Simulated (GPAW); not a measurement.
# Near-edge structure at the O K edge of HgO (P3_121), part 2 of 3

What does one-electron theory with a core hole give for the O K edge of HgO (P3_121)?

GPAW 26.7.0; X-ray absorption from dipole matrix elements to empty bands, plane-wave PAW LDA.

So far. Step 2 (Ground state of the crystal): The mesh shows a gap of 1.23 eV, so the hole is first treated in a charged cell, without the excited electron. Step 3 (Spectrum without a core hole, O atom 4): Main maxima below 24 eV (height): 3.0 eV (2.88), 6.0 eV (1.94), 9.3 eV (0.61), 11.9 eV (0.58) and 22.1 eV (1.29). A K edge sees empty p states on the absorber.

**5. Spectrum with FCH, O atom 4**

The holes are 6.3 Å apart. In GPAW the data set carries the hole's charge, so charge=0 means a charged cell and charge=-1 a neutral one. The excited electron is left out and a uniform background balances the charge. After the field has converged, empty bands are computed with the density fixed and the dipole matrix elements are summed.

Contents of xas.py:

```python
import numpy as np
from ase import Atoms
from ase.parallel import parprint, paropen
from gpaw import GPAW, PW, FermiDirac, Mixer, MixerDif, setup_paths
from gpaw.test import gen
setup_paths.insert(0, '.')
gen('O', name='fch1s', xcname='LDA', corehole=(1, 0, 1), write_xml=True)
from gpaw.mpi import world
world.barrier()

atoms = Atoms('Hg9O9',
    cell=[[5.42247939, 3.13066994, 0],
     [5.42247939, -3.13066994, 0],
     [0, 0, -8.83536763]],
    scaled_positions=[[0.25324257, 0.25324257, 0.16666667],
     [0.5865759, 0.5865759, 0.16666667],
     [0.91990923, 0.91990923, 0.16666667],
     [0.25324257, 0.49351487, 0.83333333],
     [0.5865759, 0.8268482, 0.83333333],
     [0.91990923, 0.16018153, 0.83333333],
     [0.16018153, 0.91990923, 0.5],
     [0.49351487, 0.25324257, 0.5],
     [0.8268482, 0.5865759, 0.5],
     [0.15313119, 0.15313119, 0.66666667],
     [0.48646452, 0.48646452, 0.66666667],
     [0.81979785, 0.81979785, 0.66666667],
     [0.15313119, 0.69373763, 0.33333333],
     [0.48646452, 0.02707096, 0.33333333],
     [0.81979785, 0.36040429, 0.33333333],
     [0.36040429, 0.81979785, 0],
     [0.69373763, 0.15313119, 0],
     [0.02707096, 0.48646452, 0]],
    pbc=True)
atoms.calc = calc = GPAW(legacy_gpaw=True, mode=PW(500, force_complex_dtype=True), xc='LDA', setups={9: 'fch1s'},
    kpts={'size': (2, 2, 2), 'gamma': True}, occupations=FermiDirac(0.02),
    charge=0, mixer=Mixer(0.1, 5, 50), maxiter=150,
    convergence={'density': 0.0001, 'eigenstates': 1e-6}, txt='scf.txt')
energy = atoms.get_potential_energy() + calc.get_reference_energy()
ef = calc.get_fermi_level()
out = dict(energy=energy, fermi=ef, forces=atoms.get_forces().tolist())
parprint(f'all-electron energy {energy:.4f} eV, Fermi level {ef:.4f} eV')
ev = np.array([[calc.get_eigenvalues(k, s) for k in range(len(calc.get_ibz_k_points()))] for s in range(calc.get_number_of_spins())])
out['homo'], out['lumo'], out['counts'] = ev[ev < ef].max(), ev[ev > ef].min(), sorted(set((ev < ef).sum((0, 2)).tolist()))
out['filled'] = (ev[:, 0] < ef).sum(1).tolist()

from ase.units import Ha
from gpaw.xas import dipole_matrix_elements
nb = int(calc.get_number_of_electrons() / 2) + 181
top, nb = nb, nb + 8 + nb // 12
nscf = calc.fixed_density(kpts={'size': (3, 3, 2), 'gamma': True}, nbands=nb,
    convergence={'bands': top, 'eigenstates': 5e-3}, maxiter=60, txt='nscf.txt')
cell = atoms.cell.array
ops = [cell.T @ U.T @ np.linalg.inv(cell.T) for U in nscf.wfs.kd.symmetry.op_scc]
filled = [108]  # bands filled in the ground state, by spin
E = np.arange(-6, 34, 0.1)
fwhm = np.interp(E, [4, 25], [0.9, 3.5])
Y, X, zero, highest = 0, 0, 1e9, 1e9
for spin in range(nscf.get_number_of_spins()):
    wfs = nscf.wfs
    mine = wfs.bd.get_slice()  # this rank's bands
    A = dipole_matrix_elements(wfs.setups[9])
    eps = np.zeros((wfs.kd.nibzkpts, nb))
    d = np.zeros((3, A.shape[1], wfs.kd.nibzkpts, nb), complex)
    for kpt in wfs.kpt_u:
        if kpt.s == spin and 9 in kpt.P_ani:
            eps[kpt.k, mine] = kpt.eps_n * Ha
            d[:, :, kpt.k, mine] = (kpt.weight * wfs.nspins / 2) ** 0.5 * np.inner(A, kpt.P_ani[9])
    world.sum(eps)
    world.sum(d)
    T = np.einsum('amkn,bmkn->abkn', d, d.conj()).real
    T = sum(np.einsum('ai,ijkn,bj->abkn', R, T, R) for R in ops) / len(ops)
    empty = np.ones_like(eps, bool) & (np.arange(nb) >= filled[spin])
    zero, highest = min(zero, eps[empty].min()), min(highest, eps[:, top - 1].min())
    lines = [(eps, T, empty)] if spin == 0 else lines + [(eps, T, empty)]
for eps, T, empty in lines:
    f = np.einsum('aakn->akn', T).reshape(3, -1)
    x = eps.ravel() - zero
    w = np.interp(x, E, fwhm) / 2.35482
    g = np.exp(-0.5 * ((E[:, None] - x) / w) ** 2) / (w * (2 * np.pi) ** 0.5)
    Y = Y + (f * empty.ravel()) @ g.T
    X = X + (f * ~empty.ravel()) @ g.T
out.update(E=E.round(2).tolist(), xas=Y.tolist(), xes=X.tolist(), zero=zero, valid=highest - zero, nk=len(eps), nb=nb)
for i in range(0, len(E), 10):
    parprint(f'{E[i]:7.2f}', *(f'{v:10.3e}' for v in Y[:, i]))
import json
with paropen('out.json', 'w') as f:
    json.dump(out, f)
```

Run with:

```sh
$ OMP_NUM_THREADS=1 mpirun -n 4 gpaw python xas.py
```

Numbers of over 12 decimals in the logs are rounded to 6 here.

The log of the run:

```text
Input parameters:
  convergence: {density: 0.0001,
                eigenstates: 1e-06}
  kpts: {gamma: True,
         size: (2, 2, 2)}
  maxiter: 150
  mixer: {backend: pulay,
          beta: 0.1,
          method: separate,
          nmaxold: 5,
          weight: 50}
  mode: {ecut: 500.0,
         force_complex_dtype: True,
         name: pw}
  occupations: {fixmagmom: False,
                name: fermi-dirac,
                width: 0.02}
  setups: {9: fch1s}

Initialize ...

[... PAW data sets ...]

Reference energy: -4813485.155604  # eV

Spin-paired calculation

[... convergence settings ...]
Symmetries present (total): 1
  [... symmetry matrices ...]

8 k-points: 2 x 2 x 2 Monkhorst-Pack grid + [1/4,1/4,1/4]
8 k-points in the irreducible part of the Brillouin zone
       k-points in crystal coordinates                weights
   0:     0.00000000    0.00000000    0.00000000          1/8
   1:     0.00000000    0.00000000    0.50000000          1/8
   2:     0.00000000    0.50000000    0.00000000          1/8
   3:     0.00000000    0.50000000    0.50000000          1/8
   4:     0.50000000    0.00000000    0.00000000          1/8
   5:     0.50000000    0.00000000    0.50000000          1/8
   6:     0.50000000    0.50000000    0.00000000          1/8
   7:     0.50000000    0.50000000    0.50000000          1/8

Wave functions: Plane wave expansion
  Cutoff energy: 500.000 eV
  Number of coefficients (min, max): 7592, 7689
  Pulay-stress correction: 0.000000 eV/Ang^3 (de/decut=0.000000)
  Using FFTW library
  Wavefunction extrapolation:
    Improved wavefunction reuse through dual PAW basis

Occupation numbers: Fermi-Dirac:
  width: 0.0200  # eV

Eigensolver
   Davidson(niter=2)

Densities:
  Coarse grid: 35*35*48 grid
  Fine grid: 70*70*96 grid
  Total Charge: 1.000000

Density mixing:
  Method: separate
  Backend: pulay
  Linear mixing parameter: 0.1
  old densities: 5
  Width of damping distribution: 1.1
  Damping of long wavelength oscillations: 50

[... Hamiltonian set-up ...]
Number of atoms: 18
Number of atomic orbitals: 144
Number of bands in calculation: 134
Number of valence electrons: 216
Bands to converge: occupied

... initialized

Initializing position-dependent things.

Density initialized from atomic densities
Creating initial wave functions:
  134 bands from LCAO basis set

                O

          O        O
           Hg       Hg       Hg
            O        O

               Og      Hg

        O        Hg       O
                    Hg
              Hg       Hg

Atomic positions and initial magnetic moments

Positions:
   0 Hg     2.746405    0.000000   -1.472561    ( 0.0000,  0.0000,  0.0000)
   1 Hg     6.361391    0.000000   -1.472561    ( 0.0000,  0.0000,  0.0000)
   2 Hg     9.976378    0.000000   -1.472561    ( 0.0000,  0.0000,  0.0000)
   3 Hg     4.049277   -0.752213   -7.362806    ( 0.0000,  0.0000,  0.0000)
   4 Hg     7.664263   -0.752213   -7.362806    ( 0.0000,  0.0000,  0.0000)
   5 Hg     5.856770    2.378457   -7.362806    ( 0.0000,  0.0000,  0.0000)
   6 Hg     5.856770   -2.378457   -4.417684    ( 0.0000,  0.0000,  0.0000)
[...]
15 O      6.399622   -1.438210    0.000000    ( 0.0000,  0.0000,  0.0000)
  16 O      4.592129    1.692460    0.000000    ( 0.0000,  0.0000,  0.0000)
  17 O      2.784636   -1.438210    0.000000    ( 0.0000,  0.0000,  0.0000)

Unit cell:
           periodic     x           y           z      points  spacing
  1. axis:    yes    5.422479    3.130670    0.000000    35     0.1549
  2. axis:    yes    5.422479   -3.130670    0.000000    35     0.1549
  3. axis:    yes    0.000000    0.000000   -8.835368    48     0.1841

  Lengths:   6.261340   6.261340   8.835368
  Angles:   90.000000  90.000000  60.000000

Effective grid spacing dv^(1/3) = 0.1721

iter:   1  -119.177045
iter:   2  -104.929399   -1.01  -1.13
iter:   3   -95.948901   -1.01  -1.24
iter:   4   -93.842659   -1.19  -1.41
iter:   5   -93.541919   -2.48  -1.60
iter:   6   -93.686517   -2.30  -1.79
iter:   7   -93.470490   -2.93  -2.34
iter:   8   -93.458857   -3.73  -2.58
iter:   9   -93.448656c  -3.83  -2.65
iter:  10   -93.447641c  -4.40  -2.87
iter:  11   -93.446292c  -4.35  -3.00
iter:  12   -93.445840c  -5.20  -3.28
iter:  13   -93.445646c  -5.52  -3.42
iter:  14   -93.445572c  -6.12c -3.70
iter:  15   -93.445556c  -6.79c -4.03c

Converged after 15 iterations.

Dipole moment: (13.664664, -0.000000, -0.199277) |e|*Ang

Energy contributions relative to reference atoms: (reference = -4813485.155604)

Kinetic:       +199.175779
Potential:     -177.771958
External:        +0.000000
XC:             -94.171096
Entropy (-ST):   -0.000000
Local:          -20.678281
SIC:             +0.000000
--------------------------
Free energy:    -93.445556
Extrapolated:   -93.445556

Showing only first 2 kpts
 Kpt  Band  Eigenvalues  Occupancy
  0   106      3.73295    2.00000
  0   107      3.74720    2.00000
  0   108      4.89334    0.00000
  0   109      6.83672    0.00000

  1   106      3.77462    2.00000
  1   107      3.83841    2.00000
  1   108      5.37158    0.00000
[...]
Fermi level: 4.32415

Gap: 1.055 eV
Transition (v -> c):
  (s=0, k=1, n=107, [0.00, 0.00, 0.50]) -> (s=0, k=0, n=108, [0.00, 0.00, 0.00])
Direct/indirect transitions are different
Direct gap: 1.146 eV
Transition at: (s=0, k=0, n=107, [0.00, 0.00, 0.00])

Forces in eV/Ang:
  0 Hg   -0.01927   -0.00000    0.00000
  1 Hg    0.02491   -0.00000    0.00000
  2 Hg    0.00065   -0.00000    0.00000
  3 Hg    0.19333   -0.05295   -0.29810
  4 Hg    0.06717    0.33089   -0.38662
  5 Hg   -0.83266   -0.76434   -1.44920
  6 Hg   -0.83266    0.76434    1.44920
[...]
15 O     0.29160    0.27791    0.28495
 16 O     0.31490    0.49115    0.24502
 17 O     0.10581    0.47221    0.23783
Scalar-relativistic atomic LDA calculation for O (Oxygen, Z=8)
Core hole in 1s state (1s occupation: 1.0)
300 radial gridpoints.
|------------------------------------------------|
|------------------------------------------------|
[... the atom generator's iteration count ...]

Energy contributions:
-------------------------
Kinetic:      +54.046737
XC:            -5.876031
Potential:   -102.458324
-------------------------
Total:        -54.287618

state      eigenvalue         ekin         rmax
-----------------------------------------------
1s^1.0 :   -21.731873    30.611423        0.127
2s^2.0 :    -1.594915     4.066245        0.801
2p^4.0 :    -1.067100     3.825706        0.682
-----------------------------------------------
(units: Bohr and Hartree)

Generating PAW setup
Kinetic energy of the core from tauc = 30.636371
Cutoffs:
rc(s)=1.300
rc(p)=1.130
rc(d)=1.170
rc(vbar)=1.300
rc(comp)=1.260
rc(nct)=1.300

Kinetic energy of the core states: 30.611423
Charge: 1.0
Core electrons: 1.0
Valence electrons: 6.0
Pseudo-core charge: 0.000198
Shape function alpha=6.299
Pseudo-electron charge 5.280306
state    eigenvalue         norm
--------------------------------
2s(2) :    -1.594915     1.065643
*s    :    -0.594915
2p(4) :    -1.067100     0.787205
*p    :    -0.067100
*d    :     0.000000
--------------------------------

Diagonalizing with gridspacing h=0.050

state   all-electron     PAW
-------------------------------
2s:      -1.594915    -1.596334
2p:      -1.067100    -1.073375
*d:                   -0.060686
*f:                   -0.013559
-------------------------------
all-electron energy -4813578.6012 eV, Fermi level 4.3241 eV
[...]
31.00  3.728e-05  4.114e-05  4.511e-05
  32.00  3.802e-05  4.012e-05  4.939e-05
  33.00  3.739e-05  3.882e-05  5.454e-05
```

Wall time 3 min (4 MPI ranks of Intel Xeon Platinum 8488C (Sapphire Rapids), shared host); peak memory 0.57 GiB; 12 min of CPU time.

The O K spectrum, O atom 4, full core hole (charged cell) (energy from the lowest empty level; intensity scaled to a mean of 1 over the first 20 eV; polarised curves are means over the symmetry-equivalent atoms):

| E (eV) | isotropic | ε ⊥ c | ε ∥ c |
| --- | --- | --- | --- |
| -2.00 | 0.00 | 0.00 | 0.00 |
| -1.25 | 0.00 | 0.00 | 0.00 |
| -0.50 | 0.07 | 0.10 | 0.00 |
| 0.25 | 0.63 | 0.87 | 0.14 |
| 1.00 | 1.69 | 1.71 | 1.65 |
| 1.75 | 2.54 | 1.78 | 4.04 |
| 2.50 | 2.40 | 1.77 | 3.66 |
| 3.25 | 1.86 | 1.61 | 2.36 |
| 4.00 | 1.05 | 0.89 | 1.36 |
| 4.75 | 1.08 | 1.26 | 0.72 |
| 5.50 | 1.31 | 1.36 | 1.21 |
| 6.25 | 1.28 | 1.22 | 1.38 |
| 7.00 | 0.70 | 0.62 | 0.86 |
| 7.75 | 0.52 | 0.49 | 0.56 |
| 8.50 | 0.49 | 0.52 | 0.43 |
| 9.25 | 0.56 | 0.59 | 0.50 |
| 10.00 | 0.52 | 0.49 | 0.58 |
| 10.75 | 0.52 | 0.39 | 0.76 |
| 11.50 | 0.60 | 0.43 | 0.93 |
| 12.25 | 0.58 | 0.44 | 0.88 |
| 13.00 | 0.54 | 0.45 | 0.71 |
| 13.75 | 0.59 | 0.56 | 0.64 |
| 14.50 | 0.66 | 0.67 | 0.64 |
| 15.25 | 0.70 | 0.73 | 0.64 |
| 16.00 | 0.74 | 0.79 | 0.62 |
| 16.75 | 0.82 | 0.93 | 0.60 |
| 17.50 | 0.96 | 1.11 | 0.66 |
| 18.25 | 1.11 | 1.28 | 0.79 |
| 19.00 | 1.22 | 1.38 | 0.91 |
| 19.75 | 1.29 | 1.44 | 1.00 |
| 20.50 | 1.36 | 1.50 | 1.09 |
| 21.25 | 1.42 | 1.54 | 1.18 |
| 22.00 | 1.39 | 1.46 | 1.25 |
| 22.75 | 1.24 | 1.26 | 1.22 |
| 23.50 | 1.03 | 1.00 | 1.09 |
| 24.25 | 0.82 | 0.78 | 0.91 |
| 25.00 | 0.67 | 0.63 | 0.75 |
| 25.75 | 0.59 | 0.55 | 0.66 |
| 26.50 | 0.56 | 0.52 | 0.64 |
| 27.25 | 0.56 | 0.51 | 0.66 |
| 28.00 | 0.57 | 0.51 | 0.69 |
| 28.75 | 0.60 | 0.54 | 0.71 |
| 29.50 | 0.63 | 0.58 | 0.71 |
| 30.25 | 0.66 | 0.63 | 0.72 |
| 31.00 | 0.68 | 0.65 | 0.75 |
| 31.75 | 0.70 | 0.65 | 0.80 |

Main maxima below 24 eV (height): 2.1 eV (2.84), 4.5 eV (1.11), 5.9 eV (1.49), 9.4 eV (0.56), 11.8 eV (0.60) and 21.4 eV (1.42). 

The hole costs E(hole) − E(ground) = 528.42 eV, and the lowest empty level of the hole cell on the spectrum's mesh lies at 4.89 eV, which puts the zero at 533.31 eV. One term is added: -8.83 eV, since the hole is spin-paired here and a spin-polarised one costs that much less in the free atom (computed apart). The photon energy is then 524.48 eV. The functional and the charged cell's background leave an error in such absolute values: in the free atom LDA prices this hole 4.1 eV below PBE (computed apart), and PBE is itself good to a few eV.

**6. Spectrum with HCH, O atom 4**

The holes are 6.3 Å apart. The data set carries half a charge, which charge=0 leaves uncompensated but for the background. Half a hole is Slater's transition state, a compromise that weakens the attraction. After the field has converged, empty bands are computed with the density fixed and the dipole matrix elements are summed.

Changed against the first core-hole run: core hole from full to half.

Changes to xas.py since step 5:

```diff
@@ -6,3 +6,3 @@
 setup_paths.insert(0, '.')
-gen('O', name='fch1s', xcname='LDA', corehole=(1, 0, 1), write_xml=True)
+gen('O', name='hch1s', xcname='LDA', corehole=(1, 0, 0.5), write_xml=True)
 from gpaw.mpi import world
@@ -33,3 +33,3 @@
     pbc=True)
-atoms.calc = calc = GPAW(legacy_gpaw=True, mode=PW(500, force_complex_dtype=True), xc='LDA', setups={9: 'fch1s'},
+atoms.calc = calc = GPAW(legacy_gpaw=True, mode=PW(500, force_complex_dtype=True), xc='LDA', setups={9: 'hch1s'},
     kpts={'size': (2, 2, 2), 'gamma': True}, occupations=FermiDirac(0.02),
```

The log of the run:

```text
Input parameters:
  convergence: {density: 0.0001,
                eigenstates: 1e-06}
  kpts: {gamma: True,
         size: (2, 2, 2)}
  maxiter: 150
  mixer: {backend: pulay,
          beta: 0.1,
          method: separate,
          nmaxold: 5,
          weight: 50}
  mode: {ecut: 500.0,
         force_complex_dtype: True,
         name: pw}
  occupations: {fixmagmom: False,
                name: fermi-dirac,
[...]
*p    :     0.332066
*d    :     0.000000
--------------------------------

Diagonalizing with gridspacing h=0.050

state   all-electron     PAW
-------------------------------
2s:      -1.207218    -1.208471
2p:      -0.667934    -0.672941
*d:                    0.000894
*f:                    0.033554
-------------------------------
all-electron energy -4813850.5165 eV, Fermi level 4.3869 eV
[...]
32.00  4.082e-05  4.366e-05  5.216e-05
  33.00  3.978e-05  4.214e-05  5.792e-05
[key lines of the parts left out:]
Converged after 15 iterations.
Dipole moment: (13.911565, -0.000000, -0.101954) |e|*Ang
Free energy:    -79.945293
Fermi level: 4.38694
```

Wall time 3.2 min (4 MPI ranks); peak memory 0.57 GiB; 13 min of CPU time.

| E (eV) | first run | this run |
| --- | --- | --- |
| -2.0 | 0.00 | 0.00 |
| -1.0 | 0.00 | 0.00 |
| 0.0 | 0.38 | 0.32 |
| 1.0 | 1.69 | 1.37 |
| 2.0 | 2.83 | 2.31 |
| 3.0 | 2.06 | 2.70 |
| 4.0 | 1.05 | 1.53 |
| 5.0 | 1.04 | 1.19 |
| 6.0 | 1.46 | 1.69 |
| 7.0 | 0.70 | 0.82 |
| 8.0 | 0.49 | 0.53 |
| 9.0 | 0.54 | 0.57 |
| 10.0 | 0.52 | 0.50 |
| 11.0 | 0.54 | 0.53 |
| 12.0 | 0.60 | 0.58 |
| 13.0 | 0.54 | 0.52 |
| 14.0 | 0.61 | 0.57 |
| 15.0 | 0.69 | 0.60 |
| 16.0 | 0.74 | 0.62 |
| 17.0 | 0.86 | 0.70 |
| 18.0 | 1.07 | 0.86 |
| 19.0 | 1.22 | 1.01 |
| 20.0 | 1.31 | 1.14 |
| 21.0 | 1.41 | 1.28 |
| 22.0 | 1.39 | 1.33 |
| 23.0 | 1.18 | 1.17 |
| 24.0 | 0.89 | 0.89 |
| 25.0 | 0.67 | 0.66 |
| 26.0 | 0.57 | 0.55 |
| 27.0 | 0.55 | 0.52 |
| 28.0 | 0.57 | 0.52 |
| 29.0 | 0.61 | 0.54 |
| 30.0 | 0.65 | 0.57 |
| 31.0 | 0.68 | 0.59 |
| 32.0 | 0.71 | 0.61 |

The scaled spectrum changes by 19 % r.m.s. The highest intensity below 16 eV goes from 2.1 eV (2.84) to 2.6 eV (2.94).

(Part 2 of 3 ends here.)

[Banner, clock and machine lines of the logs are left out without a mark of their own.]

[Logs are printed without paths, hosts, clocks, repeated set-up lines and the standing remarks that a program may print on its own settings, such as how far it seeks lower states.]

[Hosts, paths, dates, database ids (printed as entryN), source tags and the programs' standing remarks are cut or masked in the printed files.]

[Lists of maxima count a maximum above −3 eV only where it reaches 4 % of the highest in the window and stands out from its surroundings by 2 % of it (1.5 % where it reaches 55 %); shoulders and weaker maxima are passed over, and of the rest the first, up to two pre-edge ones and the few strongest are named.]
